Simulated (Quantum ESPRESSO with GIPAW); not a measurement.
# Al4C3: NMR parameters from first principles

Wanted: NMR shieldings for each site of Al4C3.

Program: Quantum ESPRESSO with GIPAW 8.0dev (patched build). Level of theory: DFT, PBEsol, plane-wave PAW (pslibrary 1.0.0 recipes), scalar-relativistic, GIPAW; a patched development version of the program. Results are calculated unless marked as measured.

## Step 1: Set-up

Symmetry: R-3m, No. 166, trigonal system. The conventional cell has a = 3.329 Å, b = 3.329 Å, c = 24.980 Å, α = 90.00°, β = 90.00°, γ = 120.00°. Nearest to Al lie 4 C at 1.92 to 2.16 Å. Nearest to Al lie 4 C at 1.95 to 2.17 Å. Nearest to C lie 6 Al at 2.16 Å. Nearest to C lie 5 Al at 1.92 to 2.17 Å. Farther neighbours are not listed.

The cell is an entry of the Crystallography Open Database; it need not be the form that is stable at ambient conditions.

This structure had its atoms relaxed beforehand (DFT, PBEsol, plane-wave PAW (pslibrary 1.0.0 recipes), Quantum ESPRESSO with GIPAW), starting from the database entry, since shieldings follow bond lengths closely.

## Step 2: The SCF step

GIPAW is a response on top of the ground state, so the wavefunctions come first. Their errors pass straight into the induced current, hence the tight threshold. No empty states are asked for: the response is solved without them. The mesh has a spacing of 0.22 Å⁻¹ at most. The PAW files were made with ld1.x from the pslibrary 1.0.0 recipes, with GIPAW reconstruction switched on.

File scf.in:

```
&control
  calculation = 'scf'
  prefix = 'x'
  outdir = './tmp/'
  pseudo_dir = './'
/
&system
  ibrav = 0
  nat = 7
  ntyp = 2
  ecutwfc = 55
  ecutrho = 330
  nbnd = 12
/
&electrons
  conv_thr = 1.0d-10
  mixing_beta = 0.7
  electron_maxstep = 100
/
ATOMIC_SPECIES
  Al 26.982 Al.pbesol-n-kjpaw_psl.1.0.0-gipaw.UPF
  C 12.011 C.pbesol-n-kjpaw_psl.1.0.0-gipaw.UPF
CELL_PARAMETERS angstrom
  1.66450000 0.96099952 8.32666667
  -1.66450000 0.96099952 8.32666667
  0.00000000 -1.92199905 8.32666667
ATOMIC_POSITIONS crystal
  Al 0.70650358 0.70650358 0.70650358
  Al 0.29349642 0.29349642 0.29349642
  Al 0.87005958 0.87005958 0.87005958
  Al 0.12994042 0.12994042 0.12994042
  C -0.00000000 0.00000000 0.00000000
  C 0.78330344 0.78330344 0.78330344
  C 0.21669656 0.21669656 0.21669656
K_POINTS automatic
  10 10 10 0 0 0
```

Run with:

```bash
$ mpirun -np 4 pw.x -nk 4 -in scf.in > scf.out
```

What it wrote:

```text
using ibrav=0 with symmetry is DISCOURAGED, use correct ibrav instead

     bravais-lattice index     =            0
     lattice parameter (alat)  =      16.1489  a.u.
     unit-cell volume          =     539.2945 (a.u.)^3
     number of atoms/cell      =            7
     number of atomic types    =            2
     number of electrons       =        24.00
     number of Kohn-Sham states=           12
     kinetic-energy cutoff     =      55.0000  Ry
     charge density cutoff     =     330.0000  Ry
     scf convergence threshold =      1.0E-10
     mixing beta               =       0.7000
     number of iterations used =            8  plain     mixing
     Exchange-correlation= SLA-PW-PSX-PSC
                           (   1   4  10   8   0   0   0)
[...]
Al                3.00    26.98200     Al( 1.00)
     C                 4.00    12.01100     C ( 1.00)

     12 Sym. Ops., with inversion, found
[...]
number of k points=   116

     Number of k-points >= 100: set verbosity='high' to print them.

     Dense  grid:    54607 G-vectors     FFT dimensions: (  96,  96,  96)

     Smooth grid:    29763 G-vectors     FFT dimensions: (  80,  80,  80)

     Check: negative core charge=   -0.000002

     Initial potential from superposition of free atoms

     starting charge      23.9911, renormalised to      24.0000
     Starting wfcs are   28 randomized atomic wfcs

     Self-consistent Calculation

     iteration #  1     ecut=    55.00 Ry     beta= 0.70
     Davidson diagonalization with overlap
     ethr =  1.00E-02,  avg # of iterations =  2.0

     total energy              =    -207.65266580 Ry
     estimated scf accuracy    <       1.82818007 Ry

     iteration #  2     ecut=    55.00 Ry     beta= 0.70
     Davidson diagonalization with overlap
     ethr =  7.62E-03,  avg # of iterations =  3.3

     total energy              =    -208.23211320 Ry
     estimated scf accuracy    <       1.23135832 Ry

     iteration #  3     ecut=    55.00 Ry     beta= 0.70
     Davidson diagonalization with overlap
     ethr =  5.13E-03,  avg # of iterations =  2.6

     total energy              =    -208.41776206 Ry
     estimated scf accuracy    <       0.11676820 Ry

[...]
total energy              =    -208.45774195 Ry
[...]
iteration # 25     ecut=    55.00 Ry     beta= 0.70
     Davidson diagonalization with overlap
     ethr =  6.58E-13,  avg # of iterations =  3.9

     total energy              =    -208.45774195 Ry
     estimated scf accuracy    <          2.1E-10 Ry

     iteration # 26     ecut=    55.00 Ry     beta= 0.70
     Davidson diagonalization with overlap
     ethr =  6.58E-13,  avg # of iterations =  1.9

     End of self-consistent calculation
     [one-electron energies left out]

!    total energy              =    -208.45774195 Ry
     total all-electron energy =     -2166.505724 Ry
     estimated scf accuracy    <          7.4E-11 Ry

     The total energy is the sum of the following terms:
     one-electron contribution =      12.60898213 Ry
     hartree contribution      =       8.53407081 Ry
     xc contribution           =     -24.46533062 Ry
     ewald contribution        =     -52.63770167 Ry
     one-center paw contrib.   =    -152.49776260 Ry

     convergence has been achieved in  26 iterations
[...]
JOB DONE.
```

It took 6.2 min on 4 MPI ranks of Arm Neoverse V2, shared host; peak memory 0.99 GiB; 25 min of CPU time.

It converged in 26 cycles to an estimated accuracy of 7e-11 Ry, on 116 irreducible k-points.

## Step 3: Magnetic response

The job finds the current that a weak uniform field induces (applied as a long wave, q_gipaw) and the field that this current makes at each nucleus. On atoms with p or d valence electrons much of the paramagnetic part arises close to the nucleus, where the PAW partial waves rebuild the true states. pawproj makes the reconstruction use the PAW data sets' own projectors.

File nmr.in:

```
&inputgipaw
  job = 'nmr'
  prefix = 'x'
  tmp_dir = './tmp/'
  restart_mode = 'from_scratch'
  verbosity = 'low'
  q_gipaw = 0.01
  spline_ps = .true.
  conv_threshold = 1.0d-11
  use_nmr_macroscopic_shape = .false.
  pawproj(1) = .true.
  pawproj(2) = .true.
/
```

Run with:

```bash
$ mpirun -np 4 gipaw.x -in nmr.in > nmr.out
```

What it wrote:

```text
[banner, memory and clock lines left out]
[a note of our patched build left out]

     Parallelizing q-star over 1 images

     IMPORTANT: XC functional enforced from input :
     Exchange-correlation= PBESOL
                           (   1   4  10   8   0   0   0)
     Any further DFT definition will be discarded
     Please, verify this is what you really want

     Check: negative core charge=   -0.000002
[...]
WARNING: some symmetry operations do not permute x, y and z, so the susceptibility and the shape term are
     wrong: all shieldings move alike (in wurtzite BN nosym gave 13 and 6 ppm more at 3 and 6 points an axis).
     Run pw.x with nosym, and raise the mesh until the susceptibility stays

     alpha_pv=     27.4500 eV

     spline_ps is .false., expect some extrapolation errors

     q-space interpolation up to    66.00 Rydberg

     GIPAW job: nmr
     NMR macroscopic correction: no
[...]
Computing the magnetic susceptibility     isolve=0    ethr=  0.1000E-10
     Starting from scratch
     k-point #    1 of   116      pool #  1    cpu time:       1.0
[...]
End of magnetic susceptibility calculation

     f-sum rule (1st term):
           -23.9822          0.0000         -0.0000
            -0.0000        -23.9822         -0.0000
            -0.0000         -0.0000        -23.9605

     f-sum rule (2nd term):
            -0.1256          0.0000         -0.0000
            -0.0000         -0.1256         -0.0000
             0.0000         -0.0000         -0.1249

     f-sum rule (should be   -24.0847):
           -24.1078          0.0000         -0.0000
            -0.0000        -24.1078         -0.0000
            -0.0000         -0.0000        -24.0853

[... susceptibilities left out ...]
     Contributions to the NMR chemical shifts: -------------------------------

     Macroscopic shape contribution in ppm:                    0.00
             0.0000          0.0000          0.0000
             0.0000          0.0000          0.0000
             0.0000          0.0000          0.0000

     Core contribution in ppm:

     Atom  1  Al  pos: ( -0.000000 -0.000000  2.065208)  core sigma:         765.91
     Atom  2  Al  pos: (  0.000000 -0.000000  0.857931)  core sigma:         765.91
     Atom  3  Al  pos: (  0.000000 -0.000000  2.543304)  core sigma:         765.91
     Atom  4  Al  pos: (  0.000000 -0.000000  0.379834)  core sigma:         765.91
     Atom  5  C   pos: (  0.000000  0.000000  0.000000)  core sigma:         199.99
     Atom  6  C   pos: (  0.000000 -0.000000  2.289704)  core sigma:         199.99
     Atom  7  C   pos: ( -0.000000 -0.000000  0.633434)  core sigma:         199.99

     Bare contribution in ppm:

     Atom  1  Al  pos: ( -0.000000 -0.000000  2.065208)  bare sigma:         -18.87
[...]
Atom  2  Al  pos: (  0.000000 -0.000000  0.857931)  bare sigma:         -18.87
[...]
Atom  3  Al  pos: (  0.000000 -0.000000  2.543304)  bare sigma:         -20.12
[...]
Atom  4  Al  pos: (  0.000000 -0.000000  0.379834)  bare sigma:         -20.12
[...]
Atom  5  C   pos: (  0.000000  0.000000  0.000000)  bare sigma:         -23.38
[...]
Atom  6  C   pos: (  0.000000 -0.000000  2.289704)  bare sigma:         -13.38
[...]
Atom  7  C   pos: ( -0.000000 -0.000000  0.633434)  bare sigma:         -13.38
[...]
Diamagnetic contribution in ppm:

     Atom  1  Al  pos: ( -0.000000 -0.000000  2.065208)  dia sigma:           2.28
[...]
Atom  2  Al  pos: (  0.000000 -0.000000  0.857931)  dia sigma:           2.28
[...]
Atom  3  Al  pos: (  0.000000 -0.000000  2.543304)  dia sigma:           2.56
[...]
Atom  4  Al  pos: (  0.000000 -0.000000  0.379834)  dia sigma:           2.56
[...]
Atom  5  C   pos: (  0.000000  0.000000  0.000000)  dia sigma:           4.33
[...]
Atom  6  C   pos: (  0.000000 -0.000000  2.289704)  dia sigma:           4.64
[...]
Atom  7  C   pos: ( -0.000000 -0.000000  0.633434)  dia sigma:           4.64
[...]
Paramagnetic contribution in ppm:

     Atom  1  Al  pos: ( -0.000000 -0.000000  2.065208)  para sigma:        -297.55
[...]
Atom  2  Al  pos: (  0.000000 -0.000000  0.857931)  para sigma:        -297.55
[...]
Atom  3  Al  pos: (  0.000000 -0.000000  2.543304)  para sigma:        -311.02
[...]
Atom  4  Al  pos: (  0.000000 -0.000000  0.379834)  para sigma:        -311.02
[...]
Atom  5  C   pos: (  0.000000  0.000000  0.000000)  para sigma:         -53.46
[...]
Atom  6  C   pos: (  0.000000 -0.000000  2.289704)  para sigma:         -47.27
[...]
Atom  7  C   pos: ( -0.000000 -0.000000  0.633434)  para sigma:         -47.27
[...]
Paramagnetic US occ-occ contribution in ppm:

     Atom  1  Al  pos: ( -0.000000 -0.000000  2.065208)  para_oo sigma:          -0.66
[...]
Atom  2  Al  pos: (  0.000000 -0.000000  0.857931)  para_oo sigma:          -0.66
[...]
Atom  3  Al  pos: (  0.000000 -0.000000  2.543304)  para_oo sigma:          -0.69
[...]
Atom  4  Al  pos: (  0.000000 -0.000000  0.379834)  para_oo sigma:          -0.69
[...]
Atom  5  C   pos: (  0.000000  0.000000  0.000000)  para_oo sigma:          -0.10
[...]
Atom  6  C   pos: (  0.000000 -0.000000  2.289704)  para_oo sigma:          -0.19
[...]
Atom  7  C   pos: ( -0.000000 -0.000000  0.633434)  para_oo sigma:          -0.19
[...]
Paramagnetic US L_R Q_R contribution in ppm:

     Atom  1  Al  pos: ( -0.000000 -0.000000  2.065208)  para_lq sigma:           4.98
[...]
Atom  2  Al  pos: (  0.000000 -0.000000  0.857931)  para_lq sigma:           4.98
[...]
Atom  3  Al  pos: (  0.000000 -0.000000  2.543304)  para_lq sigma:           5.80
[...]
Atom  4  Al  pos: (  0.000000 -0.000000  0.379834)  para_lq sigma:           5.80
[...]
Atom  5  C   pos: (  0.000000  0.000000  0.000000)  para_lq sigma:         -24.78
[...]
Atom  6  C   pos: (  0.000000 -0.000000  2.289704)  para_lq sigma:         -25.45
[...]
Atom  7  C   pos: ( -0.000000 -0.000000  0.633434)  para_lq sigma:         -25.45
[...]
Total NMR chemical shifts in ppm: ---------------------------------------
     (adopting the Simpson convention for anisotropy and asymmetry)-----------

     Atom  1  Al  pos: ( -0.000000 -0.000000  2.065208)  Total sigma:         456.09
           421.1535          0.0000          0.0000
            -0.0000        421.1535         -0.0000
            -0.0000         -0.0000        525.9682

     Al      1    anisotropy:    104.81    eta:    0.0000
[...]
Atom  2  Al  pos: (  0.000000 -0.000000  0.857931)  Total sigma:         456.09
[... its tensor is left out ...]
     Atom  3  Al  pos: (  0.000000 -0.000000  2.543304)  Total sigma:         442.45
           462.5047         -0.0000         -0.0000
             0.0000        462.5047         -0.0000
             0.0000         -0.0000        402.3512

     Al      3    anisotropy:    -60.15    eta:    0.0000
[...]
Atom  4  Al  pos: (  0.000000 -0.000000  0.379834)  Total sigma:         442.45
[... its tensor is left out ...]
     Atom  5  C   pos: (  0.000000  0.000000  0.000000)  Total sigma:         102.59
            90.3949         -0.0000         -0.0000
             0.0000         90.3949         -0.0000
            -0.0000         -0.0000        126.9797

     C       5    anisotropy:     36.58    eta:    0.0000
[...]
Atom  6  C   pos: (  0.000000 -0.000000  2.289704)  Total sigma:         118.34
           117.7545         -0.0000          0.0000
            -0.0000        117.7545         -0.0000
            -0.0000         -0.0000        119.5057

     C       6    anisotropy:      1.75    eta:    0.0000
[...]
Atom  7  C   pos: ( -0.000000 -0.000000  0.633434)  Total sigma:         118.34
[... its tensor is left out ...]
```

Elapsed: 48 min, on 4 MPI ranks; peak memory 0.83 GiB.

The f-sum rule is met to 0.023 of 24.1 (0.10 %). Converged shieldings require that this miss be small, but a small miss does not prove them. gipaw.x warns that with these symmetry operations the susceptibility and the shape term are unreliable; the other terms are not touched.

From the symmetric part of each tensor, with principal values σ11 ≤ σ22 ≤ σ33: σ_iso is their mean, the span is σ33 − σ11 and the skew 3(σ_iso − σ22)/span. (gipaw.x prints an anisotropy in another convention.)

| site | atom no. | atoms in cell | σ_iso (ppm) | span (ppm) | skew |
| --- | --- | --- | --- | --- | --- |
| Al(1) | 1 | 2 | 456.1 | 104.8 | 1.00 |
| Al(2) | 3 | 2 | 442.5 | 60.2 | -1.00 |
| C(1) | 5 | 1 | 102.6 | 36.6 | 1.00 |
| C(2) | 6 | 2 | 118.3 | 1.8 | 1.00 |

The macroscopic shape term is switched off. For a spherical sample the valence susceptibility of this run would add about 6 ppm to every site, a rough estimate, since the susceptibility converges slowly and lacks part of the PAW terms, above all in hexagonal and trigonal cells. Differences within the crystal don't depend on it, but shieldings of different compounds can't be compared to better than a few ppm without it.

An axis of order three or more runs through Al(1), Al(2), C(1) and C(2), so two principal values coincide and the skew is ±1. In this run the largest span is that of Al(1) (site symmetry 3m), with principal values 421.2, 421.2 and 526.0 ppm.

How the isotropic values are made up (ppm). The core part is that of the free atom's core; bare is the current of the smooth valence states; the last two are what the PAW spheres add to the diamagnetic and the paramagnetic current:

| site | core | bare | reconstruction, dia | reconstruction, para |
| --- | --- | --- | --- | --- |
| Al(1) | 765.9 | -18.9 | 2.3 | -293.2 |
| Al(2) | 765.9 | -20.1 | 2.6 | -305.9 |
| C(1) | 200.0 | -23.4 | 4.3 | -78.3 |
| C(2) | 200.0 | -13.4 | 4.6 | -72.9 |

27Al also has a quadrupolar coupling here. It is not given: on PAW files the efg job of this gipaw.x leaves out the augmentation charge of neighbouring atoms and can miss by tens of per cent.

## Step 4: Sites, surroundings and shifts

A shielding is counted from the bare nucleus and a shift from a reference compound, with the opposite sign. A fitted line does better than one reference, as its slope takes up part of the functional's error.

Shifts follow from reference lines fitted to measured solids with this functional and these files. 27Al bound to N, or without O or F neighbours: δ = (541.4 − σ) / 0.839, zero at aqueous Al3+, fitted to 4 measured values, from AlCl3, AlN, AlP and KAlH4, with a scatter of 2.1 ppm r.m.s., with σ taken with the shape term of a sphere (6.2 ppm here); 13C: δ = (162.2 − σ), zero at TMS, fitted to 5 measured values, from C, Li2CO3, MgCO3, Na2CO3 and SiC, with a scatter of 0.85 ppm r.m.s., on σ without the shape term. Kinds of site that fitted badly were split off after the misses were seen, so the scatter is that of the points kept.

Covalently bonded atoms count as neighbours within 1.18 times the sum of their radii. Otherwise a cation's neighbours lie within 1.2 times its shortest bond (1.3 for large cations, each anion's radius taken off where they differ), and an anion's are the cations that count it.

| site | atom no. | atoms in cell | surroundings | bonds (Å) | δ_iso (ppm) |
| --- | --- | --- | --- | --- | --- |
| Al(1) | 1 | 2 | AlC4 | 1.92 to 2.16 | 94.3 |
| Al(2) | 3 | 2 | AlC4 | 1.95 to 2.17 | 110.6 |
| C(1) | 5 | 1 | CAl6 | 2.164 | 59.7 |
| C(2) | 6 | 2 | CAl5 | 1.92 to 2.17 | 43.9 |

The 2 Al sites spread over 13.6 ppm in shielding, from Al(2) (least shielded) to Al(1). By surroundings the C shifts are 5-coordinate: 43.9; 6-coordinate: 59.7 ppm.

Simulated spectrum: 13C MAS at 60 kHz, 23.5 T (251.6 MHz), lines broadened by 0.8 ppm; rigid lattice, with dipolar and J couplings left out. Lines over 1.5 % of the strongest (ppm: area): 59.7: 0.50, 43.9: 1.00.

At this broadening the 2 isotropic lines are resolved.

## Step 5: Outcome

| Quantity | Value |
| --- | --- |
| 27Al shift | 110.6, 94.3 ppm |
| 13C shift | 59.7, 43.9 ppm |

27Al has 2 sites, in the ratio 1:1: Al(2) (AlC4) at a shift of 110.6 and Al(1) (AlC4) at a shift of 94.3 ppm. 13C has 2 sites, in the ratio 1:2: C(1) (CAl6) at a shift of 59.7 and C(2) (CAl5) at a shift of 43.9 ppm. No sound run at another cutoff or mesh is at hand, so convergence rests on the f-sum rule and on experience with these files. This build of gipaw.x prints that it is not audited and that its numbers are no references by themselves. It also reports spline_ps as false although the input sets it; why was not traced. The sphere term behind these shifts is unreliable in hexagonal and trigonal cells, by up to a few ppm.

[Banner, clock, file and message-heading lines were taken out of the pw.x and gipaw.x logs.]

[Logs are printed without paths, hosts, clocks, repeated set-up lines and the standing remarks that a program may print on its own settings, such as how far it seeks lower states.]

[Hosts, paths, dates, database ids (printed as entryN), source tags and the programs' standing remarks are cut or masked in the printed files.]

[Where no reference line passes its bar on scatter, no shift is given, so a measured shift of this compound may stand uncompared.]
